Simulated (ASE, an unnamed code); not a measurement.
**NdH2 with scattered vacancies (95 atoms): close-ups with forces and charges**

The cell holds 95 atoms: 32 Nd and 63 H. Its edges and angles: a = 10.940 Å, b = 10.940 Å, c = 10.940 Å, α = 90.0°, β = 90.0°, γ = 90.0°. It derives from NdH2 (fluorite-type), repeated 2×2×2. Fluorite-type NdH2 (a = 5.47 Å), 2 x 2 x 2 conventional cells, 1 H removed at random; not relaxed, displaced by a Gaussian of 0.02 Å.

Computed with the unnamed code: Kohn-Sham DFT, PBE, PAW (set soft_2), plane waves; cutoff 420 eV, Γ point, gaussian smearing of 0.05 eV, spin polarised, started with 32 parallel moments, ending at 116.2 μB in the cell. Geometry: the geometry as built.

The whole cell was solved; only parts of it are printed.

In doubt: a part-filled 4f shell, where there is one, can sit in one of many states, so energies may not be the lowest and differences between runs may mislead; derivatives with an open 4f shell can jump between states, which bears on forces and vibrations.

A closer look about Nd42, which has 7 bonded neighbours where the commonest count for Nd is 8: 22 atoms, nearest first, numbered in the order of the input, with positions taken from that point.

| atom | x | y | z | distance (Å) | bonds | Löwdin charge (e) | moment (μB) | Fx | Fy | Fz (eV/Å) |
| --- | --- | --- | --- | --- | --- | --- | --- | --- | --- | --- |
| Nd42 | 0.00 | 0.00 | 0.00 | 0.00 | 7 | 0.24 | 3.24 | -0.144 | 0.048 | 0.100 |
| H43 | 1.34 | 1.34 | 1.40 | 2.36 | 4 | -0.11 | 0.01 | 0.032 | 0.108 | -0.095 |
| H41 | 1.34 | 1.37 | -1.37 | 2.36 | 4 | -0.11 | 0.01 | 0.052 | -0.012 | 0.033 |
| H21 | -1.37 | -1.36 | -1.36 | 2.36 | 4 | -0.11 | 0.01 | -0.031 | 0.029 | 0.001 |
| H15 | 1.35 | -1.37 | 1.38 | 2.37 | 4 | -0.12 | 0.01 | 0.012 | 0.002 | -0.048 |
| H47 | -1.35 | 1.41 | 1.36 | 2.38 | 4 | -0.11 | 0.01 | -0.097 | -0.200 | -0.068 |
| H37 | -1.39 | 1.38 | -1.37 | 2.39 | 4 | -0.11 | 0.01 | 0.071 | -0.067 | -0.047 |
| H17 | -1.38 | -1.41 | 1.37 | 2.41 | 4 | -0.11 | 0.01 | 0.018 | 0.180 | -0.012 |
| Nd22 | -0.03 | -2.72 | -2.70 | 3.83 | 7 | 0.24 | 3.23 | 0.151 | -0.061 | -0.279 |
| Nd84 | 2.73 | 0.01 | -2.71 | 3.85 | 7 | 0.24 | 3.25 | 0.064 | 0.008 | -0.108 |
| Nd63 | 2.73 | -2.72 | -0.01 | 3.85 | 7 | 0.25 | 3.24 | -0.056 | -0.167 | 0.187 |
| Nd72 | 2.71 | 0.03 | 2.74 | 3.86 | 8 | 0.24 | 3.16 | 0.066 | -0.255 | -0.131 |
| Nd16 | -2.74 | -2.72 | 0.01 | 3.86 | 8 | 0.23 | 3.16 | 0.032 | -0.091 | -0.109 |
| Nd87 | 2.74 | 2.72 | 0.02 | 3.86 | 8 | 0.26 | 3.18 | -0.148 | 0.109 | -0.081 |
| Nd33 | -0.03 | 2.71 | 2.75 | 3.86 | 8 | 0.25 | 3.17 | 0.161 | 0.261 | -0.059 |
| Nd39 | -2.74 | 2.73 | -0.07 | 3.87 | 8 | 0.24 | 3.16 | -0.038 | 0.043 | 0.570 |
| Nd10 | -0.05 | -2.75 | 2.72 | 3.87 | 8 | 0.24 | 3.14 | 0.335 | 0.138 | 0.192 |
| Nd45 | 0.00 | 2.76 | -2.72 | 3.88 | 8 | 0.25 | 3.18 | 0.015 | -0.260 | -0.174 |
| Nd24 | -2.74 | -0.02 | 2.77 | 3.89 | 8 | 0.27 | 3.18 | -0.067 | 0.132 | -0.288 |
| Nd36 | -2.75 | -0.02 | -2.76 | 3.89 | 8 | 0.25 | 3.16 | 0.026 | 0.114 | 0.180 |
| H95 | 4.09 | 1.36 | 1.35 | 4.51 | 4 | -0.11 | 0.01 | 0.020 | 0.024 | 0.124 |
| H11 | 1.36 | -1.38 | 4.08 | 4.52 | 4 | -0.12 | 0.01 | -0.031 | 0.049 | 0.041 |

The column of bonds counts only the pairs H-Nd within 2.83 Å; other neighbours, such as metal atoms beside each other in a compound, aren't counted, and periodic images can show an atom twice.

A closer look about Nd39, which bears the longest force: 34 atoms, nearest first, numbered in the order of the input, with positions taken from that point.

| atom | x | y | z | distance (Å) | bonds | Löwdin charge (e) | moment (μB) | Fx | Fy | Fz (eV/Å) |
| --- | --- | --- | --- | --- | --- | --- | --- | --- | --- | --- |
| Nd39 | 0.00 | 0.00 | 0.00 | 0.00 | 8 | 0.24 | 3.16 | -0.038 | 0.043 | 0.570 |
| H89 | -1.34 | -1.36 | -1.29 | 2.31 | 4 | -0.11 | 0.00 | -0.121 | -0.037 | -0.104 |
| H37 | 1.35 | -1.35 | -1.31 | 2.32 | 4 | -0.11 | 0.01 | 0.071 | -0.067 | -0.047 |
| H44 | 1.38 | 1.36 | -1.29 | 2.32 | 4 | -0.11 | 0.01 | -0.014 | 0.107 | -0.058 |
| H94 | -1.37 | 1.38 | -1.30 | 2.34 | 4 | -0.11 | 0.01 | -0.016 | 0.035 | -0.043 |
| H47 | 1.39 | -1.32 | 1.43 | 2.39 | 4 | -0.11 | 0.01 | -0.097 | -0.200 | -0.068 |
| H40 | 1.36 | 1.37 | 1.41 | 2.39 | 4 | -0.12 | 0.01 | -0.022 | -0.019 | 0.056 |
| H91 | -1.38 | -1.34 | 1.45 | 2.41 | 4 | -0.12 | 0.00 | 0.100 | -0.075 | -0.054 |
| H86 | -1.36 | 1.36 | 1.47 | 2.42 | 4 | -0.12 | 0.00 | -0.021 | 0.046 | -0.174 |
| Nd45 | 2.74 | 0.03 | -2.65 | 3.81 | 8 | 0.25 | 3.18 | 0.015 | -0.260 | -0.174 |
| Nd13 | 0.00 | 2.73 | -2.67 | 3.82 | 8 | 0.30 | -3.02 | -0.054 | 0.137 | 0.085 |
| Nd93 | -2.76 | 0.02 | -2.66 | 3.83 | 8 | 0.24 | 3.17 | 0.237 | -0.120 | -0.034 |
| Nd36 | -0.01 | -2.75 | -2.69 | 3.84 | 8 | 0.25 | 3.16 | 0.026 | 0.114 | 0.180 |
| Nd90 | -2.75 | -2.70 | 0.07 | 3.85 | 8 | 0.25 | 3.16 | 0.212 | -0.264 | 0.021 |
| Nd42 | 2.74 | -2.73 | 0.07 | 3.87 | 7 | 0.24 | 3.24 | -0.144 | 0.048 | 0.100 |
| Nd19 | 2.76 | 2.74 | 0.09 | 3.89 | 8 | 0.24 | 3.15 | -0.255 | -0.039 | -0.179 |
| Nd66 | -2.76 | 2.77 | 0.06 | 3.91 | 8 | 0.25 | 3.18 | 0.103 | -0.169 | 0.172 |
| Nd33 | 2.71 | -0.02 | 2.82 | 3.91 | 8 | 0.25 | 3.17 | 0.161 | 0.261 | -0.059 |
| Nd81 | -2.73 | -0.01 | 2.81 | 3.92 | 8 | 0.25 | 3.17 | 0.025 | 0.057 | -0.024 |
| Nd1 | -0.01 | 2.76 | 2.79 | 3.93 | 8 | 0.25 | 3.17 | 0.042 | -0.183 | 0.057 |
| Nd24 | 0.00 | -2.75 | 2.83 | 3.95 | 8 | 0.27 | 3.18 | -0.067 | 0.132 | -0.288 |
| H35 | 1.33 | -1.35 | -4.04 | 4.46 | 4 | -0.12 | 0.01 | 0.134 | 0.011 | -0.001 |
| H79 | -1.36 | -1.37 | -4.02 | 4.46 | 4 | -0.12 | 0.01 | -0.052 | 0.038 | -0.042 |
| H28 | 1.36 | 1.40 | -4.02 | 4.47 | 4 | -0.12 | 0.01 | -0.016 | -0.086 | -0.019 |
| H85 | -4.06 | -1.35 | -1.29 | 4.47 | 4 | -0.11 | 0.01 | -0.141 | 0.016 | -0.027 |
| H74 | -1.36 | 1.35 | -4.04 | 4.47 | 4 | -0.12 | 0.01 | 0.014 | 0.058 | 0.033 |
| H92 | -4.07 | 1.36 | -1.29 | 4.48 | 4 | -0.11 | 0.01 | -0.131 | 0.059 | 0.001 |
| H41 | 4.08 | -1.36 | -1.30 | 4.49 | 4 | -0.11 | 0.01 | 0.052 | -0.012 | 0.033 |
| H65 | -1.36 | 4.10 | -1.26 | 4.50 | 4 | -0.12 | 0.01 | 0.010 | 0.050 | -0.154 |
| H14 | 1.37 | 4.09 | -1.28 | 4.50 | 4 | -0.12 | 0.01 | -0.051 | 0.025 | -0.010 |
| H21 | 1.37 | -4.09 | -1.29 | 4.50 | 4 | -0.11 | 0.01 | -0.031 | 0.029 | 0.001 |
| H70 | -1.37 | -4.10 | -1.27 | 4.50 | 4 | -0.12 | 0.01 | -0.041 | 0.022 | -0.075 |
| H88 | -4.08 | 1.37 | 1.42 | 4.53 | 4 | -0.12 | 0.01 | -0.083 | -0.005 | 0.063 |
| H38 | 4.08 | 1.39 | 1.43 | 4.53 | 4 | -0.12 | 0.00 | 0.088 | -0.136 | 0.100 |

The column of bonds counts only the pairs H-Nd within 2.83 Å; other neighbours, such as metal atoms beside each other in a compound, aren't counted, and periodic images can show an atom twice.

A closer look about Nd13, whose charge lies farthest from its element's mean: 22 atoms, nearest first, numbered in the order of the input, with positions taken from that point.

| atom | x | y | z | distance (Å) | bonds | Löwdin charge (e) | moment (μB) | Fx | Fy | Fz (eV/Å) |
| --- | --- | --- | --- | --- | --- | --- | --- | --- | --- | --- |
| Nd13 | 0.00 | 0.00 | 0.00 | 0.00 | 8 | 0.30 | -3.02 | -0.054 | 0.137 | 0.085 |
| H28 | 1.36 | -1.33 | -1.35 | 2.33 | 4 | -0.12 | 0.01 | -0.016 | -0.086 | -0.019 |
| H94 | -1.37 | -1.35 | 1.37 | 2.36 | 4 | -0.11 | 0.01 | -0.016 | 0.035 | -0.043 |
| H55 | -1.36 | 1.36 | -1.38 | 2.36 | 4 | -0.12 | 0.01 | -0.011 | 0.061 | 0.087 |
| H74 | -1.37 | -1.38 | -1.37 | 2.37 | 4 | -0.12 | 0.01 | 0.014 | 0.058 | 0.033 |
| H14 | 1.37 | 1.35 | 1.39 | 2.37 | 4 | -0.12 | 0.01 | -0.051 | 0.025 | -0.010 |
| H12 | 1.36 | 1.38 | -1.38 | 2.38 | 4 | -0.11 | 0.01 | -0.009 | 0.089 | 0.129 |
| H44 | 1.37 | -1.37 | 1.38 | 2.38 | 4 | -0.11 | 0.01 | -0.014 | 0.107 | -0.058 |
| H65 | -1.36 | 1.36 | 1.41 | 2.39 | 4 | -0.12 | 0.01 | 0.010 | 0.050 | -0.154 |
| Nd39 | 0.00 | -2.73 | 2.67 | 3.82 | 8 | 0.24 | 3.16 | -0.038 | 0.043 | 0.570 |
| Nd7 | 2.74 | 0.03 | -2.68 | 3.83 | 8 | 0.25 | 3.18 | -0.034 | -0.074 | -0.408 |
| Nd45 | 2.74 | -2.70 | 0.02 | 3.84 | 8 | 0.25 | 3.18 | 0.015 | -0.260 | -0.174 |
| Nd54 | -2.74 | 0.01 | -2.71 | 3.85 | 8 | 0.25 | 3.16 | 0.088 | -0.064 | -0.317 |
| Nd22 | 2.71 | 2.76 | 0.04 | 3.86 | 7 | 0.24 | 3.23 | 0.151 | -0.061 | -0.279 |
| Nd93 | -2.76 | -2.71 | 0.01 | 3.87 | 8 | 0.24 | 3.17 | 0.237 | -0.120 | -0.034 |
| Nd27 | 0.00 | -2.73 | -2.75 | 3.88 | 8 | 0.24 | 3.16 | -0.021 | 0.123 | 0.180 |
| Nd66 | -2.76 | 0.03 | 2.73 | 3.88 | 8 | 0.25 | 3.18 | 0.103 | -0.169 | 0.172 |
| Nd16 | 0.00 | 2.76 | 2.75 | 3.90 | 8 | 0.23 | 3.16 | 0.032 | -0.091 | -0.109 |
| Nd69 | -2.77 | 2.75 | 0.02 | 3.90 | 8 | 0.25 | 3.17 | 0.330 | -0.053 | -0.081 |
| Nd4 | -0.01 | 2.77 | -2.75 | 3.90 | 8 | 0.23 | 3.15 | -0.020 | -0.174 | 0.147 |
| Nd19 | 2.76 | 0.01 | 2.76 | 3.91 | 8 | 0.24 | 3.15 | -0.255 | -0.039 | -0.179 |
| H67 | -1.35 | 1.39 | 4.06 | 4.50 | 4 | -0.11 | 0.01 | -0.088 | -0.035 | 0.094 |

The column of bonds counts only the pairs H-Nd within 2.83 Å; other neighbours, such as metal atoms beside each other in a compound, aren't counted, and periodic images can show an atom twice.

Local excerpt of 34 atoms (numbers count through the whole input) about Nd81, picked at random; x, y, z are measured from there.

| atom | x | y | z | distance (Å) | bonds | Löwdin charge (e) | moment (μB) | Fx | Fy | Fz (eV/Å) |
| --- | --- | --- | --- | --- | --- | --- | --- | --- | --- | --- |
| Nd81 | 0.00 | 0.00 | 0.00 | 0.00 | 8 | 0.25 | 3.17 | 0.025 | 0.057 | -0.024 |
| H80 | -1.37 | 1.31 | 1.36 | 2.33 | 4 | -0.12 | 0.01 | 0.019 | 0.216 | 0.016 |
| H91 | 1.35 | -1.34 | -1.36 | 2.33 | 4 | -0.12 | 0.00 | 0.100 | -0.075 | -0.054 |
| H86 | 1.37 | 1.37 | -1.33 | 2.35 | 4 | -0.12 | 0.00 | -0.021 | 0.046 | -0.174 |
| H82 | 1.36 | 1.38 | 1.35 | 2.36 | 4 | -0.12 | 0.01 | 0.005 | 0.021 | 0.033 |
| H73 | -1.41 | -1.34 | 1.35 | 2.37 | 4 | -0.11 | 0.01 | 0.129 | -0.044 | 0.052 |
| H88 | -1.34 | 1.38 | -1.38 | 2.37 | 4 | -0.12 | 0.01 | -0.083 | -0.005 | 0.063 |
| H77 | 1.39 | -1.34 | 1.38 | 2.37 | 4 | -0.11 | 0.01 | -0.114 | -0.084 | -0.031 |
| H95 | -1.38 | -1.36 | -1.39 | 2.39 | 4 | -0.11 | 0.01 | 0.020 | 0.024 | 0.124 |
| Nd90 | -0.02 | -2.69 | -2.73 | 3.83 | 8 | 0.25 | 3.16 | 0.212 | -0.264 | 0.021 |
| Nd87 | -2.73 | 0.00 | -2.72 | 3.85 | 8 | 0.26 | 3.18 | -0.148 | 0.109 | -0.081 |
| Nd27 | 2.73 | 0.01 | 2.71 | 3.85 | 8 | 0.24 | 3.16 | -0.021 | 0.123 | 0.180 |
| Nd72 | -2.75 | -2.70 | 0.00 | 3.85 | 8 | 0.24 | 3.16 | 0.066 | -0.255 | -0.131 |
| Nd75 | -2.71 | 0.01 | 2.75 | 3.86 | 8 | 0.23 | 3.16 | -0.264 | 0.003 | -0.072 |
| Nd78 | -0.03 | -2.72 | 2.74 | 3.86 | 8 | 0.27 | 3.19 | 0.173 | 0.043 | -0.021 |
| Nd24 | 2.74 | -2.74 | 0.03 | 3.87 | 8 | 0.27 | 3.18 | -0.067 | 0.132 | -0.288 |
| Nd48 | -2.75 | 2.73 | 0.01 | 3.88 | 8 | 0.27 | 3.19 | 0.061 | 0.019 | 0.007 |
| Nd1 | 2.72 | 2.77 | -0.01 | 3.88 | 8 | 0.25 | 3.17 | 0.042 | -0.183 | 0.057 |
| Nd54 | -0.01 | 2.75 | 2.76 | 3.89 | 8 | 0.25 | 3.16 | 0.088 | -0.064 | -0.317 |
| Nd66 | -0.02 | 2.77 | -2.75 | 3.90 | 8 | 0.25 | 3.18 | 0.103 | -0.169 | 0.172 |
| Nd39 | 2.73 | 0.01 | -2.81 | 3.92 | 8 | 0.24 | 3.16 | -0.038 | 0.043 | 0.570 |
| H25 | 4.05 | -1.35 | 1.37 | 4.48 | 4 | -0.11 | 0.01 | 0.160 | -0.054 | 0.001 |
| H56 | -1.40 | -4.06 | 1.35 | 4.50 | 4 | -0.12 | 0.01 | 0.085 | -0.090 | 0.017 |
| H58 | 1.34 | -4.07 | 1.37 | 4.50 | 4 | -0.11 | 0.01 | 0.009 | -0.015 | 0.019 |
| H76 | -1.34 | 1.38 | 4.07 | 4.50 | 4 | -0.11 | 0.01 | -0.088 | 0.011 | 0.136 |
| H85 | -1.33 | -1.35 | -4.09 | 4.51 | 4 | -0.11 | 0.01 | -0.141 | 0.016 | -0.027 |
| H29 | -4.08 | -1.36 | 1.36 | 4.52 | 4 | -0.11 | 0.01 | -0.052 | 0.074 | 0.038 |
| H92 | -1.34 | 1.36 | -4.09 | 4.52 | 4 | -0.11 | 0.01 | -0.131 | 0.059 | 0.001 |
| H74 | 1.37 | 1.36 | 4.10 | 4.53 | 4 | -0.12 | 0.01 | 0.014 | 0.058 | 0.033 |
| H89 | 1.39 | -1.35 | -4.10 | 4.53 | 4 | -0.11 | 0.00 | -0.121 | -0.037 | -0.104 |
| H64 | -1.36 | -4.10 | -1.38 | 4.53 | 4 | -0.12 | 0.01 | -0.017 | 0.037 | 0.059 |
| H62 | 1.38 | -4.09 | -1.40 | 4.54 | 4 | -0.12 | 0.00 | -0.068 | 0.046 | 0.121 |
| H79 | 1.37 | -1.36 | 4.11 | 4.54 | 4 | -0.12 | 0.01 | -0.052 | 0.038 | -0.042 |
| H83 | -1.37 | -1.32 | 4.12 | 4.54 | 4 | -0.11 | 0.01 | -0.036 | -0.142 | 0.040 |

The column of bonds counts only the pairs H-Nd within 2.83 Å; other neighbours, such as metal atoms beside each other in a compound, aren't counted, and periodic images can show an atom twice.

Neighbours are counted within 2.83 Å (H-Nd).

Length of the force by element and coordination:

| element | coordination | atoms | mean length of the force (eV/Å) | spread | least | most |
| --- | --- | --- | --- | --- | --- | --- |
| H | all | 63 | 0.124 | 0.0548 | 0.0257 | 0.288 |
| Nd | all | 32 | 0.261 | 0.103 | 0.0647 | 0.573 |
| Nd | 7 | 4 | 0.222 | 0.0746 | 0.126 | 0.323 |
| Nd | 8 | 28 | 0.266 | 0.105 | 0.0647 | 0.573 |

Löwdin charges by element and coordination (they lack the spilled electrons, 0.0080 e an atom on average):

| element | coordination | atoms | mean charge (e) | spread | least | most |
| --- | --- | --- | --- | --- | --- | --- |
| H | all | 63 | -0.115 | 0.0028 | -0.120 | -0.107 |
| Nd | all | 32 | 0.250 | 0.0145 | 0.229 | 0.305 |
| Nd | 7 | 4 | 0.242 | 0.0043 | 0.237 | 0.249 |
| Nd | 8 | 28 | 0.251 | 0.0152 | 0.229 | 0.305 |

In the spin-polarised runs the search for a state of lower energy was switched off. The run was spin polarised, started with 32 parallel moments, ending at 116.2 μB in the cell; that starting order needn't be the real material's, and it bears on forces, charges and levels. Only the Γ point is sampled, in a cell whose shortest periodic width is 11 Å, which is coarse for a cell with partly filled levels. The Löwdin charges lack the electrons that the projection spills, 0.0080 e an atom on average.

Run time: 8.2 min on 8 threads of Arm Neoverse V2, shared host (unnamed code, SCF and DOS, PBE, spin-polarised, Nd32H63, 95 atoms, k-mesh 1×1×1, cutoff 420 eV).

[Hosts, paths, dates, database ids (printed as entryN), source tags and the programs' standing remarks are cut or masked in the printed files.]
